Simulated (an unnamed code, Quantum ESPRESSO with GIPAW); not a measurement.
# From a shielding tensor to span, skew and asymmetry: 27Al in AlPO4

A GIPAW calculation (PBEsol, plane-wave PAW, Quantum ESPRESSO with GIPAW in a patched development version; no macroscopic shape term) gives this shielding tensor, in ppm and Cartesian axes, for one Al site of AlPO4 (atom 6; AlO4; site symmetry 3m):

```
    518.07        5.88       -5.88
      5.88      518.07       -5.88
     -5.88       -5.88      518.07
```

The cell is the F-43m form of a database entry, atoms relaxed, static and at 0 K.

**Task.** Find the isotropic shielding, the principal values, span and skew, and the reduced anisotropy and asymmetry.

1. The isotropic value is a third of the trace: (518.07 + 518.07 + 518.07) / 3 = 518.1 ppm.

2. Line positions depend to first order on the symmetric part alone, (σ + σᵀ)/2, which here differs from the tensor by rounding at most. Less the isotropic value it is

```
      0.00        5.88       -5.88
      5.88        0.00       -5.88
     -5.88       -5.88        0.00
```

3. For this traceless matrix D, let p = tr(D²)/6 = 34.57 and q = det(D)/2 = 203.3. With φ = arccos(q / p^(3/2)) / 3 = 0.00°, the eigenvalues are 2√p cos(φ + 120°·m): 11.8, -5.9 and -5.9. So σ11 = 512.2, σ22 = 512.2 and σ33 = 529.8 ppm.

4. Span Ω = σ33 − σ11 = 17.6 ppm. Skew κ = 3(σ_iso − σ22)/Ω = 1.00.

5. In the Haeberlen order, zz is the value farthest from σ_iso (529.8), yy the nearest (512.2). The reduced anisotropy is σ_zz − σ_iso = 11.8 ppm and η = (σ_yy − σ_xx)/(σ_zz − σ_iso) = 0.00. η = 0 and κ = ±1 follow from the axis through the site.

6. From the shielding alone, a static powder pattern of a rigid site is 17.6 ppm wide, with its peak 17.6 ppm from the most shielded edge; the quadrupolar coupling of this nucleus reshapes it and can swamp it.

Measured cost of this study's runs, whether or not they are used above (PBEsol, AlPO4, 30 atoms, k-mesh 2×2×2, cutoff 55 Ry), all on 8 MPI ranks of Arm Neoverse N1, shared host:

| program | run | wall time |
| --- | --- | --- |
| Quantum ESPRESSO's pw.x | SCF | 8.3 min |
| Quantum ESPRESSO's gipaw.x | NMR shieldings | 43 min |

Each time is that of one step. Some steps read the files of earlier runs, which need not all be listed here.

[Banner, clock, file and message-heading lines were taken out of the pw.x and gipaw.x logs.]

[Logs are printed without paths, hosts, clocks, repeated set-up lines and the standing remarks that a program may print on its own settings, such as how far it seeks lower states.]

[Hosts, paths, dates, database ids (printed as entryN), source tags and the programs' standing remarks are cut or masked in the printed files.]

[This study's Quantum ESPRESSO runs used a patched development version (8.0dev).]
